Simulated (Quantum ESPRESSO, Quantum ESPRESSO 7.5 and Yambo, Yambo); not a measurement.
# LiTaO3 (R3c): Bethe-Salpeter spectra with Yambo

Aim: the absorption spectrum of LiTaO3 (R3c) with electron-hole interaction, and what each part of the kernel does.

Method: LDA and many-body steps on it, plane waves, in Quantum ESPRESSO 7.5 and Yambo 5.3.0.

## (1) The starting structure

Symmetry: R3c, No. 161, trigonal system. Conventional cell: a = 5.154 Å, b = 5.154 Å, c = 13.783 Å, α = 90.00°, β = 90.00°, γ = 120.00°. Nearest to Li lie 6 O at 2.04 to 2.31 Å. Nearest to Ta lie 6 O at 1.91 to 2.07 Å. Nearest to O lie 2 Ta at 1.91 to 2.07 Å and 2 Li at 2.04 to 2.31 Å. Farther neighbours and most contacts between anions are not listed.

The cell and positions come from the Crystallography Open Database and are kept as given unless a step says otherwise. Spin-orbit coupling is left out unless a step names it.

## (2) Empty states on the mesh, 4×4×4 mesh, 189 bands

This step: Quantum ESPRESSO 7.5; DFT, LDA, plane waves, norm-conserving pseudopotentials.

The sums over transitions need many empty states on a uniform mesh; this step solves for them.

Contents of pw.in:

```
&control
  calculation = 'nscf'
  prefix = 'x'
  outdir = 'o'
  pseudo_dir = 'pseudo'
/
&system
  ibrav = 0
  nat = 10
  ntyp = 3
  ecutwfc = 72.0
  nbnd = 189
  force_symmorphic = .true.
/
&electrons
  conv_thr = 1e-9
  electron_maxstep = 80
  diago_full_acc = .true.
  diago_thr_init = 5e-6
/
ATOMIC_SPECIES
  Li 6.94 Li.upf
  Ta 180.95 Ta.upf
  O 15.999 O.upf
CELL_PARAMETERS angstrom
  2.5770000000 1.4878316437 4.5943333333
  -2.5770000000 1.4878316437 4.5943333333
  0.0000000000 -2.9756632874 4.5943333333
ATOMIC_POSITIONS crystal
  Li 0.2808000000 0.2808000000 0.2808000000
  Li 0.7808000000 0.7808000000 0.7808000000
  Ta 0.0009000000 0.0009000000 0.0009000000
  Ta 0.5009000000 0.5009000000 0.5009000000
  O 0.1192700000 0.3637000000 0.7264300000
  O 0.7264300000 0.1192700000 0.3637000000
  O 0.3637000000 0.7264300000 0.1192700000
  O 0.2264300000 0.8637000000 0.6192700000
  O 0.8637000000 0.6192700000 0.2264300000
  O 0.6192700000 0.2264300000 0.8637000000
K_POINTS automatic
  4 4 4 0 0 0
```

Launch:

```sh
$ OMP_NUM_THREADS=1 mpirun -n 4 pw.x -nk 4 -in pw.in > pw.out
```

What it wrote:

```text
Program PWSCF v.7.5 starts

     This program is part of the open-source Quantum ESPRESSO suite
     for quantum simulation of materials; please cite
         "P. Giannozzi et al., J. Phys.:Condens. Matter 21 395502 (2009);
         "P. Giannozzi et al., J. Phys.:Condens. Matter 29 465901 (2017);
         "P. Giannozzi et al., J. Chem. Phys. 152 154105 (2020);
     in publications or presentations arising from this work. More details at

     Atomic positions and unit cell read from directory:
     o/x.save/

     Message from routine setup:
[...]
33.6949  33.6949  34.4207  34.4207  35.0821  35.0821  36.6815  36.6815
     [... 12 further rows ...]
    71.5855  71.5855  72.2561  72.2561  72.5931  72.5931  73.2495  73.2495
    74.0018  74.0018  74.3330  74.3330  75.3440

          k =-0.2655-0.1533 0.1986 (  7351 PWs)   bands (ev):

     [... further k-points ...]

     highest occupied, lowest unoccupied level (ev):     7.1769   10.9939

     XML data file, pseudopotentials, collected wavefunctions

=------------------------------------------------------------------------------=
   JOB DONE.
=------------------------------------------------------------------------------=
```

Wall time 58 s (4 MPI ranks of Intel Xeon Platinum 8259CL at 2.50GHz (Skylake/Cascade Lake), shared host); peak memory 0.8 GiB; 3.8 min of CPU time.

This step gave:

```
gap                                                           : 3.817 eV
k of the valence top                                          : 0, 0, 0
k of the conduction bottom                                    : 0, 0, 0
least direct gap                                              : 3.817 eV
k points computed                                             : 14
lowest point of the top converged band, above the valence top : 67.3366 eV
```

On this mesh the gap is 3.817 eV.

The density comes from a self-consistent run that is not shown.

## (3) Conversion and set-up

This step: Yambo 5.3.0; conversion and set-up on LDA, plane waves, norm-conserving pseudopotentials.

The states are converted to the many-body program's format and the q mesh is built.

Launch:

```sh
$ (cd o/x.save; p2y > p2y.log; mv SAVE ../..); yambo > setup.log
```

What it wrote:

```text
 Yambo, version 5.3.0

 [02] CORE Variables Setup
 =========================

  [02.01] Unit cells
  ==================

  Cell kind             :  Unknown
  Atoms in the cell     :  Li  Ta  O
  number of Li atoms    :  2
  number of Ta atoms    :  2
  number of O  atoms    :   6

  List of atomic masses
  Mass of Li    :  6.940000
  Mass of Ta    :  180.9500
  Mass of O     :  15.99900

  List of atomic coordinates    : [cc]
  Li1       :  0.12442E-16  0.13452E-15   7.3137      order 1
  Li2       : -0.25789E-15 -0.17763E-15   20.337      order 2
[...]
Q [ 1]         [rlu]:  0.000000  0.000000  0.000000
 Q [ 2]         [rlu]: -0.10058E-16 -0.10058E-16  0.25000
 Q [ 3]         [rlu]:  0.20117E-16  0.20117E-16 -0.50000
[...]
Q [ 8]         [rlu]:  0.250000  0.250000  0.250000
 Q [ 9]         [rlu]:  0.250000  0.250000  0.500000
 Q [10]         [rlu]:  0.250000  0.250000 -0.250000
 Q [11]         [rlu]:  0.250000  0.500000  0.500000
 Q [12]         [rlu]:  0.250000  0.500000  0.750000
 Q [13]         [rlu]: -0.500000 -0.500000 -0.500000
 Q [14]         [rlu]: -0.25000     -0.87154E-16 -0.50000

  [03.01] X indexes
  =================

   [03.01.01] Sigma indexes
   ========================

 [06] Game Over & Game summary
```

Hardware: 1 MPI rank.

## (4) Screening and self-energy, 4×4×4 mesh, 189 bands, screening to 122.5 eV

Now the one-shot GW correction: screening in the RPA, then the self-energy of the levels asked for.

This step: G0W0 on LDA, plane waves, norm-conserving pseudopotentials.

Contents of gw1.in:

```
HF_and_locXC
gw0
dyson
ppa
em1d
rim_cut
RandQpts= 1000000
RandGvec= 1 RL
EXXRLvcs= 72 Ry
VXCRLvcs= 288 Ry
Chimod= "HARTREE"
% BndsRnXp
 1 | 189 |
%
NGsBlkXp= 9 Ry
% LongDrXp
 1 | 1 | 1 |
%
% GbndRnge
 1 | 189 |
%
DysSolver= "n"
ExtendOut
PPAPntXp= 27.21138 eV
% QPkrange
 1 | 1 | 33 | 36 |
%
```

Launch:

```sh
$ OMP_NUM_THREADS=2 mpirun -n 2 yambo -F gw1.in -J gw1 -C gw1 > gw1.log
```

What it wrote:

```text
 Yambo, version 5.3.0

 [02] CORE Variables Setup
 =========================

  [... cell, symmetries and grids as in the set-up ...]

  [02.05] Energies & Occupations
  ==============================

  [X] === General ===
  [X] Electronic Temperature                        :  0.000000  0.000000 [eV K]
  [X] Bosonic    Temperature                        :  0.000000  0.000000 [eV K]
  [X] Finite Temperature mode                       : no
  [X] El. density                                   :  0.64338E+24 [cm-3]
[...]
Sc/G damping                                     :  0.100000 ev
   Sc bands terminator                              : no
   Sx RL components                                 :   7337

   QP @ state[ 1 ] K range                          :  1  1
   QP @ state[ 1 ] b range                          :   33   36
   GF energies kind                                 : Slater exchange(X)+Perdew & Wang(C)
   GF WF`s kind                                     : Slater exchange(X)+Perdew & Wang(C)
   Xs energies kind                                 : Slater exchange(X)+Perdew & Wang(C)
   Xs WF`s kind                                     : Slater exchange(X)+Perdew & Wang(C)

 [11] Game Over & Game summary
```

This step gave:

```yaml
g0w0_gap_on_the_points_computed: 5.758 eV
starting_gap_on_the_mesh: 3.817 eV
k_of_the_valence_top: 0, 0, 0
k_of_the_conduction_bottom: 0, 0, 0
least_direct_g0w0_gap_on_the_computed_points: 5.758 eV
```

The gap on the mesh goes from 3.82 eV to 5.76 eV, a correction of +1.94 eV.

The gap opens by 1.941 eV; the next steps shift the empty bands rigidly by 1.941 eV.

## (5) Excitons

Optical absorption needs the electron-hole interaction, solved here in a basis of vertical transitions on the mesh.

This step: Bethe-Salpeter equation on LDA with a scissors shift, plane waves, norm-conserving pseudopotentials.

Contents of bse3.in:

```
optics
bss
bse
em1s
dipoles
rim_cut
RandQpts= 1000000
RandGvec= 1 RL
Chimod= "HARTREE"
BSKmod= "SEX"
BSEmod= "resonant"
BSSmod= "d"
BSENGexx= 30 Ry
BSENGBlk= 6 Ry
% BSEQptR
 1 | 1 |
%
% BSEBands
 24 | 43 |
%
% BEnRange
 0 | 11 | eV
%
% BDmRange
 0.1 | 0.1 | eV
%
BEnSteps= 111
% BLongDir
 1 | 0 | 0 |
%
% BndsRnXs
 1 | 106 |
%
NGsBlkXs= 6 Ry
% LongDrXs
 1 | 1 | 1 |
%
% KfnQP_E
 1.941 | 1.0 | 1.0 |
%
WRbsWF
```

Launch:

```sh
$ OMP_NUM_THREADS=2 mpirun -n 2 yambo -F bse3.in -J bse3 -C bse3 > bse3.log
```

What it wrote:

```text
 Yambo, version 5.3.0

 [02] CORE Variables Setup
 =========================

  [... cell, symmetries and grids as in the set-up ...]

  [02.05] Energies & Occupations
  ==============================

  [X] === General ===
  [X] Electronic Temperature                        :  0.000000  0.000000 [eV K]
  [X] Bosonic    Temperature                        :  0.000000  0.000000 [eV K]
  [X] Finite Temperature mode                       : no
  [X] El. density                                   :  0.64338E+24 [cm-3]
  [X] Fermi Level                                   :  7.176938 [eV]

  [X] === Gaps and Widths ===
  [X] Conduction Band Min                           :  3.816912 [eV]
  [X] Valence Band Max                              :  0.000000 [eV]
  [X] Filled Bands                                  :   34
  [X] Empty Bands                                   :   35  189
  [X] Direct Gap                                    :  3.816912 [eV]
  [X] Direct Gap localized at k                     :  1
  [X] Indirect Gap                                  :  3.816912 [eV]
  [X] Indirect Gap between kpts                     :  1  1
  [X] Last valence band width                       :  0.296142 [eV]
  [X] 1st conduction band width                     :  1.376699 [eV]

 [03] Transferred momenta grid and indexing
 ==========================================

 [BZ sampling] Q-grid is User defined and/or read from the database

 IBZ Q-points                                      :  14
 BZ  Q-points                                      :   64

 K/Q-points units:
 rlu = crystal or reduced units; cc = cartesian coordinates; iku = interal k-units

 Q [ 1]         [rlu]:  0.000000  0.000000  0.000000
 Q [ 2]         [rlu]: -0.10058E-16 -0.10058E-16  0.25000
 Q [ 3]         [rlu]:  0.20117E-16  0.20117E-16 -0.50000
 Q [ 4]         [rlu]: -0.11537E-16  0.25000      0.25000
 Q [ 5]         [rlu]: -0.45062E-16  0.25000      0.50000
 Q [ 6]         [rlu]: -0.72909E-17  0.25000     -0.25000
 Q [ 7]         [rlu]:  0.78586E-16 -0.50000     -0.50000
 Q [ 8]         [rlu]:  0.250000  0.250000  0.250000
 Q [ 9]         [rlu]:  0.250000  0.250000  0.500000
 Q [10]         [rlu]:  0.250000  0.250000 -0.250000
 Q [11]         [rlu]:  0.250000  0.500000  0.500000
 Q [12]         [rlu]:  0.250000  0.500000  0.750000
 Q [13]         [rlu]: -0.500000 -0.500000 -0.500000
 Q [14]         [rlu]: -0.25000     -0.87154E-16 -0.50000

  [03.01] X + BSE indexes
  =======================

   [03.01.01] Sigma indexes
   ========================

 [04] Coloumb potential Random Integration (RIM)
 ===============================================

  [04.01] RIM initialization
  ==========================

  * Diagonal components only detected *

  8 x (sBL volume)        :  0.043472 [a.u.]
  sBZ random points       :  1000000
  Points outside the sBZ  :   7995818
  RL volume               :  0.347777 [a.u.]
  Integrated volume       :  0.347959 [a.u.]

  [04.02] RIM integrals
  =====================

  Gamma point sphere radius             :  0.063780 [a.u.]
  Points outside the sphere             :   799681
  [Int_sBZ(q=0) 1/q^2]*(Vol_sBZ)^(-1/3) =:  7.760257
                                 should be <:  7.795600

  Summary of Coulomb integrals for non-metallic bands |Q|[au] RIM/Bare

  Q [1] 0.100000E-4 0.995466 * Q [8] 0.180925 1.043472
  Q [2] 0.195750 1.071665 * Q [4] 0.221877 1.064810
  Q [9] 0.304753 1.024384 * Q [6] 0.322557 1.028826
  Q [11] 0.354413 1.017501 * Q [13] 0.361850 1.013168
  Q [14] 0.369834 1.020521 * Q [5] 0.369834 1.020189
  Q [10] 0.377308 1.020795 * Q [3] 0.391500 1.018362
  Q [7] 0.443754 1.013739 * Q [12] 0.484746 1.010154

 [WARNING] [Xs] User bands 1-106 break level degeneracy

 [WARNING] [BS] User bands 24-43 break level degeneracy

 [05] External/Internal QP corrections
 =====================================

 [QP_apply] Action to be applied: USER defined scissor

  [05.01]  QP corrections report
  ==============================

  [K+QP] === General ===
[...]
[K+QP] Direct Gap                                 :  5.757912 [eV]
  [K+QP] Direct Gap localized at k                  :  1
  [K+QP] Indirect Gap                               :  5.757912 [eV]
  [K+QP] Indirect Gap between kpts                  :  1  1
  [K+QP] Last valence band width                    :  0.296142 [eV]
  [K+QP] 1st conduction band width                  :  1.376699 [eV]

  [coarse-grid] Minimum Bare Gap        [ev]:  3.816912
  [coarse-grid] Minimum Gap Correction  [ev]:  1.941000

  Eqp @ K [ 1]
  -66.82710 -66.82254 -41.43875 -41.43551 -33.49479 -33.49479 -33.45924 -33.38299
  -33.38299 -33.32740 -17.04632 -16.10386 -16.10386 -15.10115 -14.94341 -14.94341
  -4.770568 -4.676648 -4.676648 -4.336328 -4.336328 -4.050611 -2.321227 -2.321227
  -2.143407 -1.296479 -0.756000 -0.659425 -0.659425 -0.467978 -0.467978 -0.362202
  -0.512201E-8   0.00000      5.75791      5.75791      6.10755      7.84087      7.84087      8.38140
    8.81601  10.94058  10.94058  12.14243  13.35747  13.35747  14.36843  14.41941
[...]
Eqp @ K [ 2]
[...]
Eqp @ K [ 3]
[...]
Eqp @ K [ 4]
[...]
Eqp @ K [ 5]
[...]
Eqp @ K [ 6]
[...]
Eqp @ K [ 7]
[...]
Eqp @ K [ 8]
[...]
Eqp @ K [ 9]
[...]
-33.36856 -33.35666 -16.44963 -16.11608 -15.89482 -15.38010 -15.33466 -15.25159
     [... 37 further rows ...]
   18.72877  19.30818  19.84726  20.63415  20.90399  21.51052  22.25385  22.63490
   22.96652  23.60889  23.88831  24.80236  25.66998  26.25997  26.97790  27.95328

 [06] Dipoles
 ============

  [06.01] Setup: observables and procedures
  =========================================

  [WARNING] [x,Vnl] slows the Dipoles computation. To neglect it rename the ns.kb_pp file

  [WARNING] [r,Vnl^pseudo] included in position and velocity dipoles.

  [WARNING] In case H contains other non local terms, these are neglected

 [07] Static Dielectric Matrix
 =============================

 [WR./bse3//ndb.em1s]------------------------------------------------------------
  Brillouin Zone Q/K grids (IBZ/BZ)                :   14   64   14   64
  RL vectors                                       :   8917 [WF]
  Coulomb cutoff potential                         : none
  Electronic Temperature                           :  0.000000 [K]
  Bosonic    Temperature                           :  0.000000 [K]
  Static diel. fun.  energies                      : Slater exchange(X)+Perdew & Wang(C)
  wavefunctions                                    : Slater exchange(X)+Perdew & Wang(C)
  Global Gauge                                     : length
  X matrix size                                    :  181
  X band range                                     :    1  106
  X e/h energy range                               : -1.000000 -1.000000 [eV]
  X Time ordering                                  : T
  X Hxc Kernel                                     : HARTREE
  X Drude frequency                                :  0.000000  0.000000
  X poles                                          :  100.0000 [o/o]
  RL vectors in the sum                            :   8917
  [r,Vnl] included                                 : yes
  Field direction                                  :  0.577350E-5  0.577350E-5  0.577350E-5
  BZ energy Double Grid                            : no
  BZ energy DbGd points                            : 0
  BZ Q point size factor                           : -1.000000
  X Optical Averaged directions                    : none

 [08] Bethe Salpeter Equation driver
 ===================================

  [08.01] Bethe Salpeter Equation @q1
  ===================================

   [08.01.01] Transition pre-analysis @q1
   ======================================

   [08.01.02] Transition Groups build-up @q1
   =========================================

   [BSK] Transition groups (total):  28
   [BSK] Size (resonant):   6336
   [BSK]         (total):   6336
   [BSK] N. of matrices :  1

   [08.01.03] Loading Dipoles @q1
   ==============================

   [08.01.04] Independent Particles properties @q1
   ===============================================

   ==========================================================

   [BSE] Exchange components :  1965
   [BSE] Correlation components :   181   731

    [08.01.05.01] Screened interaction header I/O
    =============================================

    [08.01.05.02] Main kernel loop
    ==============================

    [08.01.05.03] Wave-Function Phases
    ==================================

    [BSE] WF phases found       :  83.51190 [o/o]

   [08.01.06] BSE solver(s) @q1
   ============================

   [08.01.07] Diago Solver @q1
   ===========================

 [11] Game Over & Game summary
```

This step gave:

```
transitions in the window                                      : 6336
direct gap of the transition levels                            : 5.758 eV
lowest state                                                   : 5.208 eV
first strong exciton (over a fiftieth of the strongest listed) : 5.254 eV
binding of the lowest state below the direct gap               : 0.5500 eV
Coulomb term of one mesh cell                                  : 0.4341 eV
```

The binding is 1.3 times the screened Coulomb term of one mesh cell (0.43 eV), so it is not shown settled.

The lowest state lies at 5.208 eV, 0.550 eV under the direct gap.

Lines within 3 meV are set at the lowest of them, and the highest group, which the list may cut short, is left out. Lines of the exciton spectrum (strongest = 100):

| position (eV) | lines merged | strength, relative |
| --- | --- | --- |
| 5.208 | 1 | 0.0 |
| 5.254 | 2 | 2.2 |
| 5.273 | 1 | 0.0 |
| 5.354 | 2 | 43 |
| 5.396 | 1 | 0.0 |
| 5.476 | 3 | 7.3 |
| 5.512 | 3 | 15 |
| 5.535 | 1 | 0.2 |
| 5.546 | 3 | 100 |
| 5.552 | 2 | 7.3 |
| 5.591 | 2 | 10 |

The ε₂ has structure finer than the step of the table below, so its rows give means over 0.5 eV, whole bins alone (the curve runs from 0 to 11 eV). Peaks (eV: height): BSE 5.60: 10.9, 10.30: 6.17; no electron-hole interaction 7.60: 9.47.

Field along x; broadening 0.1 eV; transition window only. Limits: finite bands, cutoff and mesh; no spin-orbit coupling; exciton not shown settled in the k mesh. ε₂ against photon energy; means over each step:

| photon energy (eV) | BSE | no electron-hole interaction |
| --- | --- | --- |
| 0.5 | 0.0217 | 0.0167 |
| 1.0 | 0.0258 | 0.0193 |
| 1.5 | 0.0312 | 0.0226 |
| 2.0 | 0.0387 | 0.0269 |
| 2.5 | 0.0495 | 0.0326 |
| 3.0 | 0.0661 | 0.0405 |
| 3.5 | 0.0940 | 0.0519 |
| 4.0 | 0.148 | 0.0696 |
| 4.5 | 0.285 | 0.0999 |
| 5.0 | 1.10 | 0.162 |
| 5.5 | 8.05 | 0.380 |
| 6.0 | 8.25 | 2.07 |
| 6.5 | 6.15 | 6.09 |
| 7.0 | 5.30 | 7.46 |
| 7.5 | 3.71 | 8.57 |
| 8.0 | 2.38 | 7.52 |
| 8.5 | 2.03 | 4.35 |
| 9.0 | 2.31 | 2.95 |
| 9.5 | 2.80 | 2.01 |
| 10.0 | 3.44 | 1.78 |
| 10.5 | 4.33 | 1.81 |

The program warns that the window of bands cuts a degenerate level, which breaks the symmetry of states and spectrum.

(Part 1 of 3 ends here.)

[Paths, hosts, dates, memory and timing lines, banners, echoed tables and standing remarks are left out of the program output.]

[Logs are printed without paths, hosts, clocks, repeated set-up lines and the standing remarks that a program may print on its own settings, such as how far it seeks lower states.]

[Runs of the session that timed out or met a known fault of the program may be left out.]

[Hosts, paths, dates, database ids (printed as entryN), source tags and the programs' standing remarks are cut or masked in the printed files.]
